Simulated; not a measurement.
# Ba2FeReO6: which magnetic order is lowest

Does Ba2FeReO6 prefer parallel or opposed moments?

Program: an electronic-structure code. Level of theory: PBE with U = 4.5 eV on Fe d and U = 1.5 eV on Re d; plane-wave spin-polarised DFT, collinear, default PAW files, self-consistent single point. Results are calculated unless marked as measured.

## (1) The starting structure

Symmetry: Fm-3m, No. 225, cubic system. The conventional cell has a = 8.159 Å, b = 8.159 Å, c = 8.159 Å, α = 90.00°, β = 90.00°, γ = 90.00°. Nearest to Ba lie 12 O at 2.89 Å. Fe has 6 O at 2.10 Å nearest. Nearest to Re lie 6 O at 1.98 Å. O has 1 Re at 1.98 Å and 1 Fe at 2.10 Å and 4 Ba at 2.89 Å nearest. Farther neighbours and most contacts between anions are not listed.

Structure file:

```cif
data_structure
_symmetry_space_group_name_H-M 'P 1'
_symmetry_Int_Tables_number 1
_cell_length_a 5.7695
_cell_length_b 5.7695
_cell_length_c 5.7695
_cell_angle_alpha 60.000
_cell_angle_beta 60.000
_cell_angle_gamma 60.000
_cell_volume 135.80
loop_
_atom_site_label
_atom_site_type_symbol
_atom_site_fract_x
_atom_site_fract_y
_atom_site_fract_z
_atom_site_occupancy
Ba1 Ba 0.25000 0.25000 0.25000 1
Ba2 Ba 0.75000 0.75000 0.75000 1
Fe3 Fe 0.00000 0.00000 0.00000 1
Re4 Re 0.50000 0.50000 0.50000 1
O5 O 0.74314 0.25686 0.74314 1
O6 O 0.25686 0.74314 0.25686 1
O7 O 0.25686 0.74314 0.74314 1
O8 O 0.25686 0.25686 0.74314 1
O9 O 0.74314 0.25686 0.25686 1
O10 O 0.74314 0.74314 0.25686 1
```

## (2) Run 1 (ferro ++)

The first start has every moment pointing the same way.

input.yaml

```yaml
crystal:
  lattice:
    - [0.0, 4.0796711311, 4.0796711311]
    - [4.0796711311, 0.0, 4.0796711311]
    - [4.0796711311, 4.0796711311, 0.0]
  atoms:
    - { symbol: Ba, position: [0.25, 0.25, 0.25] }
    - { symbol: Ba, position: [0.75, 0.75, 0.75] }
    - { symbol: Fe, position: [0.0, 0.0, 0.0], spin: 4.0 }
    - { symbol: Re, position: [0.5, 0.5, 0.5], spin: 2.0 }
    - { symbol: O, position: [0.743139, 0.256861, 0.743139] }
    - { symbol: O, position: [0.256861, 0.743139, 0.256861] }
    - { symbol: O, position: [0.256861, 0.743139, 0.743139] }
    - { symbol: O, position: [0.256861, 0.256861, 0.743139] }
    - { symbol: O, position: [0.743139, 0.256861, 0.256861] }
    - { symbol: O, position: [0.743139, 0.743139, 0.256861] }
magnetization:
  spin_polarized: true
kpoints:
  mp_grid: { grid: [6, 6, 6] }
hamiltonian:
  xc: pbe
  hubbard:
    sites:
      - { species: Fe, l: d, u_eff: 4.5 }
      - { species: Re, l: d, u_eff: 1.5 }
scf:
  occupations: { method: fermi_dirac, width: 0.1 }
checkpoint:
  write: ground.run
  compress: false
  write_wavefunctions: false
  write_every: 100000
```

Run with:

```console
> dft run input.yaml --threads 4 --pin off --max-ram 15360MiB --backend cpu --events-out ev --progress --plain --runs-dir out
```

Numbers of over 12 decimals in the logs are rounded to 6 here.

Output:

```text
Ba: projections on atomic orbitals take those of the free atom [Kr 4d10] 5s2 5p6 6s2, of charge +0.00 (hamiltonian.pseudopotentials.projection_atoms); the dataset's partial waves leave at most 9.7e-6 of an orbital's norm unspanned inside its sphere
Fe: projections on atomic orbitals take those of the free atom [Ne] 3s2 3p6 3d6 4s2, of charge +0.00 (hamiltonian.pseudopotentials.projection_atoms); the dataset's partial waves leave at most 1.1e-6 of an orbital's norm unspanned inside its sphere
Re: projections on atomic orbitals take those of the free atom [Kr 4d10 4f14] 5s2 5p6 5d5 6s2, of charge +0.00 (hamiltonian.pseudopotentials.projection_atoms); the dataset's partial waves leave at most 7.1e-5 of an orbital's norm unspanned inside its sphere
O: projections on atomic orbitals take those of the free atom [He] 2s2 2p4, of charge +0.00 (hamiltonian.pseudopotentials.projection_atoms); the dataset's partial waves leave at most 1.9e-8 of an orbital's norm unspanned inside its sphere
Engine: dft, aarch64-unknown-linux-gnu
Pseudopotentials: kind: paw
Pseudopotential: Ba, paw, valence charge 10, recommended cutoff 420 eV (normal), Ba.paw
Pseudopotential: Fe, paw, valence charge 16, recommended cutoff 420 eV (normal), Fe.paw
Pseudopotential: Re, paw, valence charge 15, recommended cutoff 420 eV (normal), Re.paw
Pseudopotential: O, paw, valence charge 6, recommended cutoff 420 eV (normal), O.paw
Functional definition: PBE
  parameter kappa = 0.804
  parameter beta = 0.066725
  exchange = pbe_x(kappa = kappa, mu = beta*pi^2/3)
  correlation = pbe_c(beta = beta)
Crystal: 10 atoms, lattice volume = 135.802 Å³
Basis set: ecut = 420 eV, 2685 PW (Γ)
Bands: 57, of which v1, the nominal top of the filled ones, is band 44 counted from 1 (43 counted from 0)
Symmetry: 48 space group operations
Space group: Fm-3m (ITA 225), of the structure as read, at distance tolerance 5.1e-5 Å
Magnetic group: BNS 225.116 (UNI 1618), of the structure as read, at distance tolerance 5.1e-5 Å
k-points: 16 of 216
Non-local potential: Ba, projectors of the file, l = 0: 3, l = 1: 2, l = 2: 2, l = 3: 2
Non-local potential: Fe, projectors of the file, l = 0: 3, l = 1: 2, l = 2: 3, l = 3: 1
Non-local potential: Re, projectors of the file, l = 0: 3, l = 1: 2, l = 2: 2, l = 3: 1
Non-local potential: O, projectors of the file, l = 0: 2, l = 1: 2, l = 2: 1
PAW form: soft (Blöchl's): semilocal exchange-correlation on the pseudo side does not see the compensation charge
PAW one-centre angular grid: Ba, 194 points (default); XC on 64 Gauss nodes
PAW one-centre angular grid: Fe, 590 points (default); XC on 64 Gauss nodes
PAW one-centre angular grid: Re, 590 points (default); XC on 64 Gauss nodes
PAW one-centre angular grid: O, 110 points (default); XC on 64 Gauss nodes
Initial density: superposition of atomic densities (chi_scale 0.1, normalization cell, long waves kept (reshape's long-wave potential 0.00 eV rms))
Starting moments: Σ|m| = 6 μB on 2 of 10 sites
Initial wavefunctions: pseudopotential atomic-orbital guess
Functional: x = pbe(κ = 0.804, μ = 0.219515), c = pbe(β = 0.066725)
SCF iter   1: F=—  HF=-30657.682831 eV  |F-HF|=—  |Δ(HF+E_count)|=         —  Δρ=9.95e-2 (↑7.03e-2 ↓9.95e-2)  dr2=4.23e1  dr2_m=2.95e0  M=3.000 μB ∫|m|=3.197 μB  β_m=0.30  ethr=3.10e-3  ⟨swp⟩=10.0  Hψ=8802  notcnv=0  defer=7
preconditioner: auto → Kerker (q_TF=auto, 2.533 Å⁻¹)  [metal: Δε(μ)=0.014 eV  Ē_g=12.083 eV  σ=0.100 eV  W_gap=0.04  n_scr=26 (ndim 8)  ℏωp=26.1 eV  f_vac=0.000  D(μ)=4.79/eV (n_scr^D=26)]
spin=Collinear: Kerker preconditioning applied to the charge; magnetization (m = ρ↑ − ρ↓) channel mixes plain (no charge-response kernel on spin).
SCF iter   2: F=—  HF=-30655.759000 eV  |F-HF|=—  |Δ(HF+E_count)|=    1.92e0  Δρ=7.35e-2 (↑2.37e-2 ↓7.35e-2)  dr2=8.96e0  dr2_m=1.76e0  M=6.327 μB ∫|m|=6.339 μB  β_m=0.30  ethr=3.10e-3  ⟨swp⟩=3.8  Hψ=4311  notcnv=0  defer=78
SCF iter   3: F=—  HF=-30655.177761 eV  |F-HF|=—  |Δ(HF+E_count)|=   5.81e-1  Δρ=4.62e-2 (↑1.87e-2 ↓4.62e-2)  dr2=4.04e0  dr2_m=8.88e-1  M=6.113 μB ∫|m|=6.119 μB  β_m=0.30  ethr=3.10e-3  ⟨swp⟩=3.4  Hψ=3989  notcnv=0  defer=97
SCF iter   4: F=—  HF=-30656.314066 eV  |F-HF|=—  |Δ(HF+E_count)|=    1.14e0  Δρ=1.04e-1 (↑4.69e-2 ↓1.04e-1)  dr2=2.99e1  dr2_m=2.27e0  M=3.005 μB ∫|m|=3.197 μB  β_m=0.30  ethr=3.10e-3  ⟨swp⟩=4.9  Hψ=4054  notcnv=0  defer=98
SCF iter   5: F=—  HF=-30654.988834 eV  |F-HF|=—  |Δ(HF+E_count)|=    1.33e0  Δρ=5.80e-2 (↑1.74e-2 ↓5.80e-2)  dr2=5.52e0  dr2_m=1.35e0  M=6.055 μB ∫|m|=6.059 μB  β_m=0.30  ethr=3.10e-3  ⟨swp⟩=4.7  Hψ=4512  notcnv=0  defer=84
SCF iter   6: F=—  HF=-30654.839392 eV  |F-HF|=—  |Δ(HF+E_count)|=   1.49e-1  Δρ=4.28e-2 (↑1.11e-2 ↓4.28e-2)  dr2=3.14e0  dr2_m=7.01e-1  M=6.068 μB ∫|m|=6.073 μB  β_m=0.30  ethr=3.10e-3  ⟨swp⟩=2.8  Hψ=3079  notcnv=0  defer=91
SCF iter   7: F=—  HF=-30654.729769 eV  |F-HF|=—  |Δ(HF+E_count)|=   1.10e-1  Δρ=3.09e-2 (↑7.79e-3 ↓3.09e-2)  dr2=1.85e0  dr2_m=3.42e-1  M=6.048 μB ∫|m|=6.053 μB  β_m=1.00  ethr=3.10e-3  ⟨swp⟩=2.6  Hψ=2265  notcnv=0  defer=91
SCF iter   8: F=—  HF=-30654.624215 eV  |F-HF|=—  |Δ(HF+E_count)|=   1.06e-1  Δρ=1.36e-2 (↑1.33e-2 ↓1.36e-2)  dr2=1.39e0  dr2_m=5.83e-3  M=6.176 μB ∫|m|=6.182 μB  β_m=1.00  ethr=2.13e-3  ⟨swp⟩=2.7  Hψ=2135  notcnv=0  defer=94
SCF iter   9: F=—  HF=-30654.526018 eV  |F-HF|=—  |Δ(HF+E_count)|=   9.82e-2  Δρ=9.17e-3 (↑9.17e-3 ↓3.09e-3)  dr2=2.54e-1  dr2_m=1.78e-2  M=5.957 μB ∫|m|=5.965 μB  β_m=0.30  ethr=1.60e-3  ⟨swp⟩=2.9  Hψ=2163  notcnv=0  defer=94
Mixer restart at iter 9: flushing history
spin-set hold released at iteration 9 (site moments contracting): the magnetisation degrees of freedom join the quasi-Newton model from the next iteration; the mixer history was flushed
[...]
SCF 1 converged in 65 iterations: F = -30654.932259 eV  dr2 = 1.71e-9
  greatest PAW one-centre occupation: 1.003 electrons in one spin orbital (limit 2), on the Fe atom at site 2 (counted from 0), in its partial waves of l = 1
Symmetry: 12 space group operations
k-points: 32 of 216
Initial density: read from a saved state, or passed on in memory by an earlier SCF of this step, an earlier step, the calling program or the single point that the run made first
Starting moments: Σ|m| = 6 μB on 2 of 10 sites; this step starts from the density that it was given
[...]
preconditioner: auto → Kerker (q_TF=auto, 2.533 Å⁻¹)  [metal: Δε(μ)=0.020 eV  Ē_g=13.452 eV  σ=0.100 eV  W_gap=0.05  n_scr=26 (ndim 8)  ℏωp=26.8 eV  f_vac=0.000  D(μ)=2.57/eV (n_scr^D=14)]
spin=Collinear: Kerker preconditioning applied to the charge; magnetization (m = ρ↑ − ρ↓) channel mixes plain (no charge-response kernel on spin).
[...]
SCF 2 converged in 8 iterations: F = -30655.178372 eV  dr2 = 1.68e-8
  greatest PAW one-centre occupation: 1.005 electrons in one spin orbital (limit 2), on the Fe atom at site 2 (counted from 0), in its partial waves of l = 1
Symmetry: 4 space group operations
k-points: 68 of 216
[...]
preconditioner: auto → Kerker (q_TF=auto, 2.533 Å⁻¹)  [metal: Δε(μ)=0.021 eV  Ē_g=13.450 eV  σ=0.100 eV  W_gap=0.05  n_scr=26 (ndim 8)  ℏωp=26.8 eV  f_vac=0.000  D(μ)=2.64/eV (n_scr^D=14)]
spin=Collinear: Kerker preconditioning applied to the charge; magnetization (m = ρ↑ − ρ↓) channel mixes plain (no charge-response kernel on spin).
[...]
SCF 3 converged in 10 iterations: F = -30655.202463 eV  dr2 = 8.77e-9
[...]
eigensolver tolerance schedule: the retry pair's looser diagonalisation over-reported the residual by 49259.56 of it (diagonalisation noise at an unbounded share of the residual, at the tolerance the schedule requests for it); recorded, not acted on — ethr = c·dr2/N_el stays at c = 1.0e-1
preconditioner: auto → Kerker (q_TF=auto, 2.533 Å⁻¹)  [metal: Δε(μ)=0.010 eV  Ē_g=13.437 eV  σ=0.100 eV  W_gap=0.02  n_scr=26 (ndim 8)  ℏωp=26.8 eV  f_vac=0.000  D(μ)=3.37/eV (n_scr^D=14)]
spin=Collinear: Kerker preconditioning applied to the charge; magnetization (m = ρ↑ − ρ↓) channel mixes plain (no charge-response kernel on spin).
[...]
SCF 4 converged in 3 iterations: F = -30655.202463 eV  dr2 = 2.26e-10
Initial wavefunctions: those read from a saved state, or passed on in memory by an earlier step or the calling program
[...]
spin=Collinear: Kerker preconditioning applied to the charge; magnetization (m = ρ↑ − ρ↓) channel mixes plain (no charge-response kernel on spin).
[...]
an SCF along what the orbitals of the run's state read of its open shells (or to have them read: on a GPU, or by another smearing), with 44 of the crystal's symmetry operations given up (68 k-points in place of 16), reached no lower state that the run goes on to. This is no proof of a minimum
Symmetry: 2 space group operations
k-points: 112 of 216
[...]
spin=Collinear: Kerker preconditioning applied to the charge; magnetization (m = ρ↑ − ρ↓) channel mixes plain (no charge-response kernel on spin).
[...]
SCF iter   6: F=—  HF=-30655.220704 eV  |F-HF|=—  |Δ(HF+E_count)|=   7.75e-6  Δρ=7.60e-6 (↑7.60e-6 ↓5.49e-6)  dr2=1.40e-7  dr2_m=8.42e-9  M=3.003 μB ∫|m|=4.805 μB  ethr=1.29e-9  ⟨swp⟩=2.0  Hψ=43032  notcnv=0
SCF iter   7: F=-30655.220705 eV  HF=-30655.220705 eV  |F-HF|=9.10e-9  |Δ(HF+E_count)|=   5.85e-7  Δρ=2.18e-6 (↑2.18e-6 ↓2.06e-6)  dr2=1.13e-8  dr2_m=9.42e-10  M=3.003 μB ∫|m|=4.805 μB  ethr=1.15e-10  ⟨swp⟩=2.5  Hψ=38389  notcnv=0
SCF iter   8: F=-30655.220705 eV  HF=-30655.220705 eV  |F-HF|=9.11e-9  |Δ(HF+E_count)|=  2.91e-11  Δρ=2.17e-6 (↑2.17e-6 ↓2.06e-6)  dr2=1.13e-8  dr2_m=9.44e-10  M=3.003 μB ∫|m|=4.805 μB  ethr=1.30e-11  ⟨swp⟩=2.0  Hψ=47283  notcnv=0
SCF 5 converged in 8 iterations: F = -30655.220705 eV  dr2 = 1.13e-8
iter 1 solved again at ethr=1.31e-11 eV; its pass at ethr=3.10e-3 eV (dr2=1.14e-8 eV) is discarded
SCF iter   1: F=—  HF=-30655.220705 eV  |F-HF|=—  |Δ(HF+E_count)|=         —  Δρ=2.17e-6 (↑2.17e-6 ↓2.06e-6)  dr2=1.14e-8  dr2_m=9.43e-10  M=3.003 μB ∫|m|=4.805 μB  β_m=0.30  ethr=1.31e-11  ⟨swp⟩=2.5  Hψ=40288  notcnv=0
preconditioner: auto → Kerker (q_TF=auto, 2.533 Å⁻¹)  [metal: Δε(μ)=0.062 eV  Ē_g=13.442 eV  σ=0.100 eV  W_gap=0.15  n_scr=26 (ndim 8)  ℏωp=26.8 eV  f_vac=0.000  D(μ)=2.64/eV (n_scr^D=14)]
spin=Collinear: Kerker preconditioning applied to the charge; magnetization (m = ρ↑ − ρ↓) channel mixes plain (no charge-response kernel on spin).
SCF iter   2: F=-30655.220705 eV  HF=-30655.220705 eV  |F-HF|=1.57e-9  |Δ(HF+E_count)|=   1.95e-9  Δρ=1.23e-6 (↑1.23e-6 ↓1.19e-6)  dr2=3.42e-9  dr2_m=5.97e-10  M=3.003 μB ∫|m|=4.805 μB  ethr=1.30e-11  ⟨swp⟩=6.9  Hψ=36076  notcnv=0
SCF 6 converged in 2 iterations: F = -30655.220705 eV  dr2 = 3.42e-9
iter 1 solved again at ethr=3.92e-12 eV; its pass at ethr=1.15e-6 eV (dr2=3.41e-9 eV) is discarded
SCF iter   1: F=—  HF=-30655.220705 eV  |F-HF|=—  |Δ(HF+E_count)|=         —  Δρ=1.23e-6 (↑1.23e-6 ↓1.19e-6)  dr2=3.40e-9  dr2_m=5.99e-10  M=3.003 μB ∫|m|=4.805 μB  ethr=3.92e-12  ⟨swp⟩=1.9  Hψ=53355  notcnv=0
spin=Collinear: Kerker preconditioning applied to the charge; magnetization (m = ρ↑ − ρ↓) channel mixes plain (no charge-response kernel on spin).
SCF iter   2: F=—  HF=-30655.220709 eV  |F-HF|=—  |Δ(HF+E_count)|=   4.32e-6  Δρ=6.05e-5 (↑5.49e-5 ↓6.05e-5)  dr2=2.96e-5  dr2_m=2.94e-7  M=3.003 μB ∫|m|=4.805 μB  ethr=1.15e-6  ⟨swp⟩=1.0  Hψ=34720  notcnv=0
SCF iter   3: F=-30655.220705 eV  HF=-30655.220705 eV  |F-HF|=1.59e-8  |Δ(HF+E_count)|=   4.30e-6  Δρ=2.62e-6 (↑2.62e-6 ↓1.72e-6)  dr2=1.95e-8  dr2_m=9.04e-10  M=3.003 μB ∫|m|=4.805 μB  ethr=1.15e-10  ⟨swp⟩=2.8  Hψ=36484  notcnv=0
an SCF along what the orbitals of the run's state read of its open shells (or to have them read: on a GPU, or by another smearing), with 46 of the crystal's symmetry operations given up (112 k-points in place of 16), reached no lower state that the run goes on to. This is no proof of a minimum
SCF converged after 2 iterations
Stability not told: the SCF's own minimisation came to no verdict on its close; the lowest value that the minimisation read is 2.2e-2 (residual 1.3e-3): no lower mode is shown, and none is ruled out
Magnetization: 3.0032 μB (45.0016 up, 41.9984 down)
Absolute magnetization: 4.8095 μB (∫|ρ↑−ρ↓|, with the PAW one-centre terms)
Spin contamination: 0.9817 ħ² per cell (⟨S²⟩ above its minimum at these occupations)
Per-site moments (μB) at R_I (Å): [(-0.00572194, 1.190189), (-0.00572194, 1.190189), (3.459350, 0.864524), (-0.478503, 0.818340), (0.021140, 0.818340), (0.021140, 0.818340), (0.00966344, 0.818340), (0.021140, 0.818340), (0.00966344, 0.818340), (0.021140, 0.818340)]
Free energy (F): -30655.220705 eV
Harris-Foulkes:  -30655.220705 eV  (|F-HF|=1.57e-9)
Internal energy: -30655.134796 eV  (E = F + TS)
E sigma→0 (E₀):  -30655.177751 eV
Entropy (-TS):   -0.085909 eV (-8.591 meV/atom)
Fermi energy:    12.105474 eV
--- Per-component energies (eV) ---
  E_band       = -516.574905
  E_kinetic    = 2262.132424
  E_local      = -6847.169023  (includes V_loc(G=0)·N_el)
  E_nonlocal   = 680.401237
  E_hartree    = 2709.911525
  E_xc         = -1298.285182
  E_vxc        = -1288.629785  (∫ρ·V_xc dr)
  E_hubbard    = 2.715183  (on-site DFT+U / exact-exchange correction)
  E_vhub       = -12.168333  (the Hubbard potential's part of the band-sum identity)
  E_paw        = -21427.607727  (= ΣΔE_a)
  E_vpaw       = -730.981257  (= ΣTr[D̂ρ^β])
  E_aug_tail   = 0.015255  (compensation charges beyond the density's cutoff)
  E_ewald      = -6737.248488
  E_smearing   = -0.085909  (= −TS)
  E_closure    = -0.000000  (closes the sum)
  Σ components = -30655.220705   (vs F -30655.220705, Δ=0.00e0)
--- Band table (eV; the first three rows and the last of 224) ---
  k-point 0 ↑: bands = [... 40 lower, 9.8560, 9.8560, 10.1243, 10.1781, 10.1781, 12.8821, 12.9918, 12.9918, ... 9 higher]
  k-point 1 ↑: bands = [... 40 lower, 9.9679, 9.9907, 10.0915, 10.1290, 10.2247, 12.8626, 12.9891, 13.0127, ... 9 higher]
  k-point 2 ↑: bands = [... 40 lower, 9.6746, 9.7042, 9.8997, 10.5714, 10.7689, 12.7965, 12.9714, 13.0213, ... 9 higher]
  k-point 111 ↓: bands = [... 40 lower, 11.2308, 12.0343, 12.1756, 12.3318, 14.9778, 14.9977, 15.8962, 16.7255, ... 9 higher]
Occupation matrices written to <dir>
```

Elapsed: 12 min, on 4 threads of Arm Neoverse V1, shared host; peak memory 4.5 GiB.

Reading the cycles: dr2 is the Hartree energy of the density residual (eV), the measure of convergence; HF is the Harris–Foulkes estimate of the energy, which meets the free energy F at convergence.

Site moment by atom:

| atom | site moment (μB) |
| --- | --- |
| Ba1 | -0.01 |
| Ba2 | -0.01 |
| Fe3 | 3.46 |
| Re4 | -0.48 |
| O5 | 0.02 |
| O6 | 0.02 |
| O7 | 0.01 |
| O8 | 0.02 |
| O9 | 0.01 |
| O10 | 0.02 |

The run ends ferrimagnetic, with moments up to 3.46 μB; some typed moments turned over.

(Continued in part 2 of 3.)

[Logs and program files are shortened in this print: banners, set-up blocks, solver, clock and traceback lines can be left out without a mark of their own.]

[Logs are printed without paths, hosts, clocks, repeated set-up lines and the standing remarks that a program may print on its own settings, such as how far it seeks lower states.]

[Hosts, paths, dates, database ids (printed as entryN), source tags and the programs' standing remarks are cut or masked in the printed files.]

[Where a cell is said to come from a database of computed structures, the database is the Materials Project.]
